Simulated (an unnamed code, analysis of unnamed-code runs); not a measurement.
**A defect in a sheet: V_Sn in monolayer SnS2**

We look for the structure, spin, formation energy and gap states of neutral V_Sn in monolayer SnS2. Model: a cell of 27 host atoms with 1 Sn taken out.

Method: plane-wave PAW DFT, PBEsol; supercells relaxed in a periodic cell with vacuum, the primitive cell and the final single points with the Coulomb interaction cut along the normal, in the unnamed code.

## (1) The starting structure

The cell holds 26 atoms: 8 Sn and 18 S. Cell: a = 10.937 Å, b = 10.937 Å, c = 33.000 Å, α = 90.0°, β = 90.0°, γ = 120.0°. It derives from SnS2 (SnS2 monolayer (from P6_3mc)), repeated 3×3×1. Vacuum lies along c. Nearest the centre at fractional (0.667, 0.667, 0.500): S25 at 2.57 Å, S26 at 2.57 Å, S22 at 2.57 Å, S17 at 2.57 Å, S13 at 2.57 Å, S14 at 2.57 Å, Sn24 at 3.65 Å, Sn21 at 3.65 Å.

Structure file:

```xyz
26
Lattice="10.9375 0.0000 0.0000 -5.4687 9.4721 0.0000 0.0000 0.0000 33.0000" Properties=species:S:1:pos:R:3
Sn    1.8229    3.1574   16.5000
S     0.0000    2.1049   15.0257
S     1.8229    1.0525   17.9743
Sn    0.0000    6.3147   16.5000
S    -1.8229    5.2623   15.0257
S     0.0000    4.2098   17.9743
Sn   -1.8229    9.4721   16.5000
S    -3.6458    8.4197   15.0257
S    -1.8229    7.3672   17.9743
Sn    5.4687    3.1574   16.5000
S     3.6458    2.1049   15.0257
S     5.4687    1.0525   17.9743
S     1.8229    5.2623   15.0257
S     3.6458    4.2098   17.9743
Sn    1.8229    9.4721   16.5000
S     0.0000    8.4197   15.0257
S     1.8229    7.3672   17.9743
Sn    9.1146    3.1574   16.5000
S     7.2916    2.1049   15.0257
S     9.1146    1.0525   17.9743
Sn    7.2916    6.3147   16.5000
S     5.4687    5.2623   15.0257
S     7.2916    4.2098   17.9743
Sn    5.4687    9.4721   16.5000
S     3.6458    8.4197   15.0257
S     5.4687    7.3672   17.9743
```

The cell's shortest repeat is 10.9 Å.

## (2) The perfect sheet

One layer is cut from the bulk crystal and relaxed, atoms and in-plane cell, with the Coulomb interaction cut along the normal so that the layer doesn't feel its images.

The input, cell/input.yaml:

```yaml
crystal:
  lattice:
    - [3.675847, 0.0, 0.0]
    - [-1.837923, 3.183377, 0.0]
    - [0.0, 0.0, 26.922064]
  atoms:
    - { symbol: Sn, position: [1.0, 1.0, 0.4999935] }
    - { symbol: S, position: [0.3333333, 0.6666667, 0.4457311] }
    - { symbol: S, position: [0.6666667, 0.3333333, 0.5542689] }
  periodic: [true, true, false]
basis:
  ecutwfc: 420
  xc_grid: 2
hamiltonian:
  xc: pbesol
kpoints:
  mp_grid: { grid: [10, 10, 1] }
scf:
  occupations: { method: fermi_dirac, width: 0.02 }
  max_iter: 100
relax:
  f_tol: 0.005
  max_steps: 60
  cell: {}
output:
  forces: true
checkpoint:
  write: "../cell.run"
  compress: false
  write_wavefunctions: false
  write_every: 100000
```

Run with:

```bash
$ dft run input.yaml --threads 4 --pin off --max-ram 10362MiB --backend cpu --events-out ev --progress --plain --runs-dir out
```

Numbers of over 12 decimals in the logs are rounded to 6 here.

Output:

```text
[... repeated set-up lines and file paths are left out, and long positions are rounded to six places ...]
Warning: crystal.periodic: the lattice vector that does not repeat stood 0.000° off the slab's normal, 26.922 Å along it as the deck builds it. [...]
Warning: the atoms were moved onto the symmetric positions of the space group found under crystal.symmetry.tolerance 1.0e-5 (fractional; [...]
crystal.periodic: the lattice vector that does not repeat stood 0.000° off the slab's normal, 26.922 Å along it as the deck builds it. [...]
Engine: dft, aarch64-unknown-linux-gnu
Pseudopotentials: kind: paw
Pseudopotential: Sn, paw, valence charge 14, recommended cutoff 420 eV (normal), Sn.paw
Pseudopotential: S, paw, valence charge 6, recommended cutoff 420 eV (normal), S.paw
Functional definition: PBEsol
  exchange = pbesol_x
  correlation = pbesol_c
Crystal: 3 atoms, lattice volume = 346.884 Å³
Basis set: ecut = 420 eV, 6759 PW (Γ), exchange–correlation on 50×50×400 points (8 copies of the dense FFT grid, shifted against one another)
Bands: 17, of which v1, the nominal top of the filled ones, is band 13 counted from 1 (12 counted from 0)
Symmetry: 12 space group operations
Space group: P-3m1 (ITA 164), of the structure as read, at distance tolerance 7.0e-5 Å
k-points: 14 of 100
Non-local potential: Sn, projectors of the file, l = 0: 2, l = 1: 2, l = 2: 2, l = 3: 2
Non-local potential: S, projectors of the file, l = 0: 2, l = 1: 2, l = 2: 2
PAW form: soft (Blöchl's): semilocal exchange-correlation on the pseudo side does not see the compensation charge
PAW frozen core: Sn, regenerated for the run's functional, and the local potential with it (the file was generated under x = pbe(κ = 0.804, μ = 0.219515), c = pbe(β = 0.066725))
PAW frozen core: S, regenerated for the run's functional, and the local potential with it (the file was generated under x = pbe(κ = 0.804, μ = 0.219515), c = pbe(β = 0.066725))
PAW one-centre angular grid: Sn, 590 points (default); XC on 64 Gauss nodes
PAW one-centre angular grid: S, 110 points (default); XC on 64 Gauss nodes
Initial density: superposition of atomic densities (neutral atoms: chi_scale 0, normalization atom), corrected by the library's trained network
Initial wavefunctions: pseudopotential atomic-orbital guess
Functional: x = pbesol(κ = 0.804, μ = 0.123457), c = pbesol(β = 0.046)
SCF iter   1: F=—  HF=-7720.809063 eV  |F-HF|=—  |Δ(HF+E_count)|=         —  Δρ=2.34e-3  dr2=2.79e-2  ethr=1.77e-3  ⟨swp⟩=16.9  Hψ=2534  notcnv=0
preconditioner: auto → none  [insulator: Δε(μ)=1.524 eV  Ē_g=15.902 eV  σ=0.020 eV  W_gap=1.00  n_scr=16 (ndim 8)  ℏωp=10.2 eV  f_vac=0.772  D(μ)=0.00/eV (n_scr^D=0)  ε∞_Penn≈1.4]
[...]
relax step   1: F+E_penalty+E_count = -7720.80093523 eV  Δ(F+E_penalty+E_count) = +0.000e0 eV  max|allowed force component| = 2.508e-2 eV/Å  Δτ_max = 0.0000 Å  P = -0.688 N/m  Ω = 346.884 Å³  fix = [c, alpha, beta]  reactions: c +0.000 N/m  (7 SCF iters, dr2 threshold 1.00e-7 eV, accepted)
[...]
relax step   2: F+E_penalty+E_count = -7720.80439279 eV  Δ(F+E_penalty+E_count) = -3.458e-3 eV  max|allowed force component| = 1.212e-1 eV/Å  Δτ_max = 0.0250 Å  P = -0.162 N/m  Ω = 340.828 Å³  energy of the carried Pulay correction = +3.234e-4 eV  fix = [c, alpha, beta]  reactions: c -0.000 N/m  (6 SCF iters, dr2 threshold 3.00e-7 eV, accepted)
[...]
relax step   5: F+E_penalty+E_count = -7720.80543600 eV  Δ(F+E_penalty+E_count) = +2.982e-4 eV  max|allowed force component| = 7.107e-4 eV/Å  Δτ_max = 0.0000 Å  P = -0.004 N/m  Ω = 341.240 Å³  fix = [c, alpha, beta]  reactions: c -0.000 N/m  stress off target by 4.36e-3 N/m on what of the cell is left free  SCF on the basis re-selected at this cell (its energy is not comparable with the rows above)  (8 SCF iters)
basis re-selected at this cell: Δ(F+E_penalty+E_count) = +2.982e-4 eV, ΔP = -0.000 N/m vs the last step (what re-selecting the basis moved, of the pressure what is left beyond the Pulay correction that the steps carried, after the strain that the cell walked [...]
SCF converged after 8 iterations
Free energy (F): -7720.805436 eV
Harris-Foulkes:  -7720.805436 eV  (|F-HF|=6.37e-12)
Internal energy: -7720.805436 eV  (E = F + TS)
E sigma→0 (E₀):  -7720.805436 eV
Fermi energy:    -5.985530 eV
--- Per-component energies (eV) ---
  E_band       = -459.037322
  E_kinetic    = 400.520211
  E_local      = -33601.163223  (includes V_loc(G=0)·N_el)
  E_nonlocal   = 29.103377
  E_hartree    = 16677.960115
  E_xc         = -569.201467
  E_vxc        = -269.138992  (∫ρ·V_xc dr)
  E_paw        = -5239.651071  (= ΣΔE_a)
  E_vpaw       = -374.278957  (= ΣTr[D̂ρ^β])
  E_aug_tail   = 0.000003  (compensation charges beyond the density's cutoff)
  E_ewald      = 14581.217881
  E_core_change = 0.408738  (= ΣΔE_core)
  E_smearing   = -0.000000  (= −TS)
  E_closure    = 0.000000  (closes the sum)
  Σ components = -7720.805436   (vs F -7720.805436, Δ=0.00e0)
--- Forces (eV/Å), atoms counted from 1 ---
  atom   1  Sn     0.00000000     0.00000000     0.00000000
  atom   2  S     -0.00000000     0.00000000     0.00071069
  atom   3  S      0.00000000     0.00000000    -0.00071069
  max |Σ_I F_I| component: 9.25e-18 eV/Å
--- 2D stress c σ (N/m, compression-positive) ---
       -0.004364      -0.000000      -0.000000
       -0.000000      -0.004364       0.000000
       -0.000000       0.000000      -0.000000
  P = ½ c Tr σ = -0.0044 N/m
--- Relaxed structure (4 steps of the walk, 4 accepted, 1 SCFs on fresh bases) ---
  F+E_penalty+E_count = -7720.80543600 eV   max|allowed force component| = 7.107e-4 eV/Å   (the final SCF, on the basis selected at the relaxed cell)
  cell:  # Å, volume = 341.2398 Å³
    - [3.645820, -2.86317030873975e-7, 0]
    - [-1.822910, 3.157373, 0]
    - [0, 0, 29.644123]
  atoms:
    - { symbol: Sn, position: [1.0, 1.0, 0.454086] }
    - { symbol: S, position: [0.333333, 0.666667, 0.404354] }
    - { symbol: S, position: [0.666667, 0.333333, 0.503818] }
```

Run time: 5.5 s. Hardware: 4 threads of Arm Neoverse V2, shared host; peak memory 0.62 GiB.

The in-plane vectors went from 3.676 and 3.676 Å, as in the bulk, to 3.646 and 3.646 Å; the layer is 2.95 Å thick between its outer atoms.

## (3) Does the sheet stay flat and symmetric?

The defect-free supercell is relaxed from atoms displaced by 0.08 Å at random. A buckling or a charge-density wave of the sheet itself would otherwise be counted to the defect.

The input, pristine.relax/input.yaml:

```yaml
crystal:
  lattice:
    - [10.9374604046, -8.59e-07, 0.0]
    - [-5.4687294584, 9.4721189927, 0.0]
    - [0.0, 0.0, 15.0]
  atoms:
    - { symbol: Sn, position: [0.3333333333, 0.3333333333, 0.5] }
    - { symbol: S, position: [0.1111111111, 0.2222222222, 0.4017159303] }
    - { symbol: S, position: [0.2222222222, 0.1111111111, 0.5982840697] }
    - { symbol: Sn, position: [0.3333333333, 0.6666666667, 0.5] }
[... 17 atom lines left out ...]
    - { symbol: Sn, position: [1.0, 0.6666666667, 0.5] }
    - { symbol: S, position: [0.7777777778, 0.5555555556, 0.4017159303] }
    - { symbol: S, position: [0.8888888889, 0.4444444444, 0.5982840697] }
    - { symbol: Sn, position: [1.0, 1.0, 0.5] }
    - { symbol: S, position: [0.7777777778, 0.8888888889, 0.4017159303] }
    - { symbol: S, position: [0.8888888889, 0.7777777778, 0.5982840697] }
basis:
  ecutwfc: 420
  xc_grid: 2
hamiltonian:
  xc: pbesol
kpoints:
  mp_grid: { grid: [2, 2, 1] }
scf:
  occupations: { method: fermi_dirac, width: 0.01 }
  max_iter: 100
output:
  forces: true
relax:
  f_tol: 0.015
  max_steps: 100
  random_displacement: { amplitude: 0.08, seed: 8714 }
```

Output:

```text
[...]
Crystal: 27 atoms, lattice volume = 1554.014 Å³
Basis set: ecut = 420 eV, 30471 PW (Γ), exchange–correlation on 150×150×216 points (8 copies of the dense FFT grid, shifted against one another)
Bands: 144, of which v1, the nominal top of the filled ones, is band 117 counted from 1 (116 counted from 0)
Symmetry: 1 space group operations
k-points: 4
[...]
SCF iter   1: F=—  HF=-69486.535565 eV  |F-HF|=—  |Δ(HF+E_count)|=         —  Δρ=3.20e-3  dr2=2.38e-1  ethr=1.77e-3  ⟨swp⟩=9.0  Hψ=2843  notcnv=0  defer=36
[...]
SCF iter   7: F=-69486.452687 eV  HF=-69486.452685 eV  |F-HF|=1.99e-6  |Δ(HF+E_count)|=   3.61e-6  Δρ=9.95e-6  dr2=1.68e-6  ethr=2.40e-9  ⟨swp⟩=3.5  Hψ=2079  notcnv=0
SCF 1 converged in 7 iterations: F = -69486.452687 eV  dr2 = 1.68e-6
[...]
- { symbol: Sn, position: [0.332050, 0.665661, 0.499135] }
    - { symbol: S, position: [0.109805, 0.554557, 0.400906] }
    - { symbol: S, position: [0.220945, 0.443431, 0.597361] }
    - { symbol: Sn, position: [0.332053, 0.998985, 0.499173] }
    - { symbol: S, position: [0.109832, 0.887869, 0.400934] }
    - { symbol: S, position: [0.220949, 0.776756, 0.597404] }
    - { symbol: Sn, position: [0.665375, 0.332312, 0.499201] }
    - { symbol: S, position: [0.443181, 0.221194, 0.400918] }
    - { symbol: S, position: [0.554280, 0.110066, 0.597408] }
    - { symbol: Sn, position: [0.665383, 0.665652, 0.499185] }
[...]
- { symbol: Sn, position: [0.665396, 0.998983, 0.499130] }
[...]
- { symbol: Sn, position: [0.998716, 0.332325, 0.499133] }
[...]
- { symbol: Sn, position: [0.998707, 0.665646, 0.499179] }
    - { symbol: S, position: [0.776477, 0.554525, 0.400949] }
    - { symbol: S, position: [0.887620, 0.443419, 0.597417] }
    - { symbol: Sn, position: [0.998732, 0.998992, 0.499166] }
    - { symbol: S, position: [0.776515, 0.887856, 0.400919] }
    - { symbol: S, position: [0.887614, 0.776774, 0.597422] }
[key lines of the parts left out:]
SCF converged after 6 iterations
Free energy (F): -69487.186568 eV
Fermi energy:    -0.856077 eV
```

It took 43 s on 4 threads; peak memory 4.2 GiB; 2.8 min of CPU time.

A first try of the k-points missed the dense mesh's energy by 117 meV an atom, so the mesh was refined. At a 2×2×1 Γ-centred mesh the symmetric supercell lies within 3 meV an atom of the primitive cell's dense mesh.

It returns to the energy of the symmetric cell, so the symmetric sheet is kept as the host.

## (4) Band edges against the vacuum level

With the interaction cut along the normal, the potential far from the sheet is the zero of energy, so band edges and defect states of different cells share one scale, as long as a cell has no dipole along the normal.

The input, host/input.yaml:

```yaml
crystal:
  lattice:
    - [3.6458201349, -2.863e-07, 0.0]
    - [-1.8229098195, 3.1573729976, 0.0]
    - [0.0, 0.0, 33.0]
  atoms:
    - { symbol: Sn, position: [1.0, 1.0, 0.5] }
    - { symbol: S, position: [0.3333333333, 0.6666666667, 0.4553254229] }
    - { symbol: S, position: [0.6666666667, 0.3333333333, 0.5446745771] }
  periodic: [true, true, false]
basis:
  ecutwfc: 420
  xc_grid: 2
hamiltonian:
  xc: pbesol
kpoints:
  mp_grid: { grid: [6, 6, 1] }
  band_path: { path: [VBM, CBM], npoints: 1 }
scf:
  occupations: { method: fixed }
  max_iter: 100
output:
  forces: true
  eigenvalues: true
  write_potential: true
  volumetric_format: npy
```

Output:

```text
[...]
Crystal: 3 atoms, lattice volume = 379.870 Å³
Basis set: ecut = 420 eV, 7335 PW (Γ), exchange–correlation on 50×50×450 points (8 copies of the dense FFT grid, shifted against one another)
Bands: 17, of which v1, the nominal top of the filled ones, is band 13 counted from 1 (12 counted from 0)
Symmetry: 12 space group operations
[...]
k-points: 7 of 36
[...]
SCF iter   1: F=—  HF=-7720.805657 eV  |F-HF|=—  |Δ(HF+E_count)|=         —  Δρ=2.17e-3  dr2=2.62e-2  ethr=1.77e-3  ⟨swp⟩=8.0  Hψ=748  notcnv=0  defer=13
[...]
SCF iter   6: F=-7720.798509 eV  HF=-7720.798509 eV  |F-HF|=6.19e-8  |Δ(HF+E_count)|=   8.13e-6  Δρ=3.97e-6  dr2=7.45e-8  ethr=3.85e-10  ⟨swp⟩=25.6  Hψ=1715  notcnv=0
SCF 1 converged in 6 iterations: F = -7720.798509 eV  dr2 = 7.45e-8
[...]
NSCF: frozen V_eff on 7 k-points
[...]
SCF converged after 6 iterations
Free energy (F): -7720.798509 eV
[...]
Internal energy: -7720.798509 eV  (E = F + TS)
E sigma→0 (E₀):  -7720.798509 eV
Fermi energy:    -6.756956 eV
[...]
--- Forces (eV/Å), atoms counted from 1 ---
  atom   1  Sn    -0.00000000    -0.00000000     0.00000000
  atom   2  S     -0.00000000     0.00000000     0.00676689
  atom   3  S      0.00000000    -0.00000000    -0.00676689
  max |Σ_I F_I| component: 1.85e-17 eV/Å
--- Band table (eV; the first three rows and the last of 7) ---
[...]
[... further k-points left out ...]
```

Wall time 2.8 s (4 threads); peak memory 0.59 GiB.

The column dr2 measures how far the density is from self-consistency, as an energy; F and HF (Harris–Foulkes) agree once it is small.

The band edges were searched for over the zone, on the density of this mesh. The valence top lies 6.75 eV and the conduction bottom 5.22 eV below the vacuum level: a gap of 1.53 eV.

[end of part 1 of 3]

[Logs are printed without paths, hosts, clocks, repeated set-up lines and the standing remarks that a program may print on its own settings, such as how far it seeks lower states.]

[Hosts, paths, dates, database ids (printed as entryN), source tags and the programs' standing remarks are cut or masked in the printed files.]

[Maps of the electrostatic potential energy from the unnamed code leave out the sawtooth potential of an applied field or a dipole correction, so their vacuum need not be flat.]
